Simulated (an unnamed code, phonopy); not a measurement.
# Grüneisen parameters and expansion of ZrO2 (Cubic zirconia, Fm-3m), part 2 of 2

Which modes of ZrO2 (Cubic zirconia) drive its thermal expansion?

unnamed code; DFT LDA, scalar-relativistic, plane waves, PAW.

So far. Step 10 (Single point at a scaled cell, V/V0 1.03): The run ends at a pressure of -7.54 GPa. Step 11 (Phonons, V/V0 1.03): The lowest solved frequency is -213 cm⁻¹, so the cell is unstable here and gives no valid free energy. The highest zone-centre mode (no LO–TO term) moved by -4.4 % for a volume change of +3.0 %.

The database entry behind the starting cell differs from later determinations by our own check (about 0.5 % short), so it need not match the best structure at ambient conditions.

**12. Single point at a scaled cell, V/V0 0.97**

The cell differs from the one that the last finished run ended in (a 3.589 → 3.518 Å, b 3.589 → 3.518 Å, c 3.589 → 3.518 Å).

Contents of input.yaml:

```yaml
crystal:
  lattice:
    - [0.0, 2.4877269794, 2.4877269794]
    - [2.4877269794, 0.0, 2.4877269794]
    - [2.4877269794, 2.4877269794, 0.0]
  atoms:
    - { symbol: Zr, position: [0.0, 0.0, 0.0] }
    - { symbol: O, position: [0.25, 0.25, 0.25] }
    - { symbol: O, position: [0.75, 0.75, 0.75] }
kpoints:
  mp_grid: { grid: [8, 8, 8] }
hamiltonian:
  xc: lda
scf:
  occupations: { method: fixed }
output:
  forces: true
  stress: true
  eigenvalues: true
  write_density: true
  write_potential: true
  elf: true
  volumetric_format: npy
```

The run is started by

```console
$ dft run input.yaml --threads 8 --pin off --max-ram 30720MiB --backend cpu --events-out ev --progress --plain --runs-dir out
```

It took 0.35 s on 8 threads of Arm Neoverse V2, shared host; peak memory 0.31 GiB.

The run ends at a pressure of 8.80 GPa.

**13. Lattice dynamics at this volume, V/V0 0.97**

input.yaml, the sections that differ from step 12:

```yaml
output:
  eigenvalues: true
phonons:
  method: dfpt
  dielectric: true
  rigid_motions: translations
  qmesh: [4, 4, 4]
  temperatures: { t_max: 1000, t_step: 50 }
  qpath:
    path:
      - [[0.0, 0.0, 0.0], [0.5, 0.0, 0.5], [0.625, 0.25, 0.625]]
      - [[0.375, 0.375, 0.75], [0.0, 0.0, 0.0], [0.5, 0.5, 0.5], [0.5, 0.25, 0.75], [0.5, 0.0, 0.5]]
    npoints: 10
# crystal, kpoints, hamiltonian, scf: as in step 12
```

It took 29 s on 8 threads; peak memory 0.97 GiB.

LO-TO term included. The phonon branches at the labelled points (cm⁻¹):

```csv
point,branch 1,branch 2,branch 3,branch 4,branch 5,branch 6,branch 7,branch 8,branch 9
Γ,0,0,0,298,298,608,608,608,689
halfway,112,112,279,305,305,463,602,602,702
X,-162,154,154,348,348,373,590,590,718
halfway,-120,152,179,341,364,368,583,592,713
U,118,148,229,315,369,406,563,598,700
jump to K,118,148,229,315,369,406,563,598,700
halfway,128,134,251,299,426,515,550,612,664
Γ,0,0,0,298,298,608,608,608,689
halfway,114,114,211,362,362,564,583,583,662
L,138,138,292,437,437,534,542,542,618
halfway,145,219,256,338,376,476,522,606,669
W,146,160,278,278,289,493,493,627,693
halfway,-72,157,197,325,343,403,563,607,708
X,-162,154,154,348,348,373,590,590,718
```

The lowest solved frequency is -162 cm⁻¹, so the cell is unstable here and gives no valid free energy. The highest zone-centre mode (no LO–TO term) moved by +4.7 % for a volume change of -3.0 %.

**14. Single point at a scaled cell, V/V0 1.05**

The cell differs from the one that the last finished run ended in (a 3.518 → 3.612 Å, b 3.518 → 3.612 Å, c 3.518 → 3.612 Å).

input.yaml, the sections that differ from step 13:

```yaml
crystal:
  lattice:
    - [0.0, 2.554319611, 2.554319611]
    - [2.554319611, 0.0, 2.554319611]
    - [2.554319611, 2.554319611, 0.0]
  atoms:
    - { symbol: Zr, position: [0.0, 0.0, 0.0] }
    - { symbol: O, position: [0.25, 0.25, 0.25] }
    - { symbol: O, position: [0.75, 0.75, 0.75] }
output:
  forces: true
  stress: true
  eigenvalues: true
# kpoints, hamiltonian, scf: as in step 13
# phonons: removed
```

Elapsed: 0.31 s, on 8 threads; peak memory 0.31 GiB.

The run ends at a pressure of -11.95 GPa.

**15. Phonons, V/V0 1.05**

input.yaml, the sections that differ from step 14:

```yaml
output:
  eigenvalues: true
phonons:
  method: dfpt
  dielectric: true
  rigid_motions: translations
  qmesh: [4, 4, 4]
  temperatures: { t_max: 1000, t_step: 50 }
  qpath:
    path:
      - [[0.0, 0.0, 0.0], [0.5, 0.0, 0.5], [0.625, 0.25, 0.625]]
      - [[0.375, 0.375, 0.75], [0.0, 0.0, 0.0], [0.5, 0.5, 0.5], [0.5, 0.25, 0.75], [0.5, 0.0, 0.5]]
    npoints: 10
# crystal, kpoints, hamiltonian, scf: as in step 14
```

It took 35 s on 8 threads; peak memory 1 GiB.

LO-TO term included. The phonon branches at the labelled points (cm⁻¹):

```csv
point,branch 1,branch 2,branch 3,branch 4,branch 5,branch 6,branch 7,branch 8,branch 9
Γ,0,0,0,208,208,539,539,539,626
halfway,90,90,218,218,254,398,535,535,638
X,-225,108,108,276,276,340,524,524,652
halfway,-201,107,136,267,293,336,517,528,647
U,-122,104,188,241,334,337,498,536,633
jump to K,-122,104,188,241,334,337,498,536,633
halfway,104,105,209,219,358,453,483,546,602
Γ,0,0,0,208,208,539,539,539,626
halfway,94,94,178,286,286,501,515,515,601
L,103,103,226,369,369,476,476,490,556
halfway,105,177,184,270,321,418,458,545,603
W,-92,114,206,238,238,432,432,564,626
halfway,-179,110,157,250,292,352,499,542,642
X,-225,108,108,276,276,340,524,524,652
```

The lowest solved frequency is -225 cm⁻¹, so the cell is unstable here and gives no valid free energy. The highest zone-centre mode (no LO–TO term) moved by -7.2 % for a volume change of +5.0 %.

**16. How the modes move with volume**

This step: DFT LDA, scalar-relativistic, plane waves, PAW (phonopy 4.10.0).

Volume series, by row:

```csv
V/V0,V (Å³/atom),pressure (GPa),E - E0 (meV/atom),gap (eV),zero-point energy (meV/atom),lowest on the path (cm⁻¹),highest at Gamma without the LO-TO term (cm⁻¹)
0.97,10.26,8.798,8.525,3.426,-,-161.7,608.1
0.985,10.42,4.228,2.023,3.387,-,-177.1,594.4
1,10.58,-0.008,0,3.348,-,-190.5,580.9
1.015,10.74,-3.922,1.956,3.309,-,-202.2,567.9
1.03,10.9,-7.54,7.716,3.27,-,-212.6,555.2
1.05,11.11,-11.95,20.59,3.218,-,-224.7,538.9
```

The optical frequency at Gamma without the LO-TO term by V/V0:

```csv
V/V0,mode 4 (cm⁻¹),mode 7 (cm⁻¹)
0.9700,299,608
0.9850,282,594
1.0000,265,581
1.0150,248,568
1.0300,231,555
1.0500,208,539
```

**17. Outcome**

| Quantity | Value |
| --- | --- |
| lowest frequency over the volumes | -225 cm⁻¹ |

Imaginary modes appear at V/V0 = 0.97, 0.985, 1, 1.015, 1.03 and 1.05, so too few stable volumes remain for a free-energy fit. Mode Grüneisen parameters diverge near a vanishing branch and are not given. The softest solved mode at V/V0 = 1.05 is 225i cm⁻¹ at q = (0, -0.5, -0.5), and 2 of 8 solved wavevectors carry a mode beyond 8i cm⁻¹. The starting cell comes from a crystallographic database, so the instability may belong to the level of theory or to the 0 K harmonic picture and not to the crystal. The interpolation has no quadrupole term, so branches near the zone centre are less sure, since this crystal has sites that are not centres of inversion. The PAW files were made for PBE and are used here under another functional, for which the program regenerates the frozen cores.

[Logs are printed without paths, hosts, clocks, repeated set-up lines and the standing remarks that a program may print on its own settings, such as how far it seeks lower states.]

[Hosts, paths, dates, database ids (printed as entryN), source tags and the programs' standing remarks are cut or masked in the printed files.]

[A step with changed settings may run another functional than the one named; its input shows which.]

[Of the runs on displaced cells, only some may be shown.]
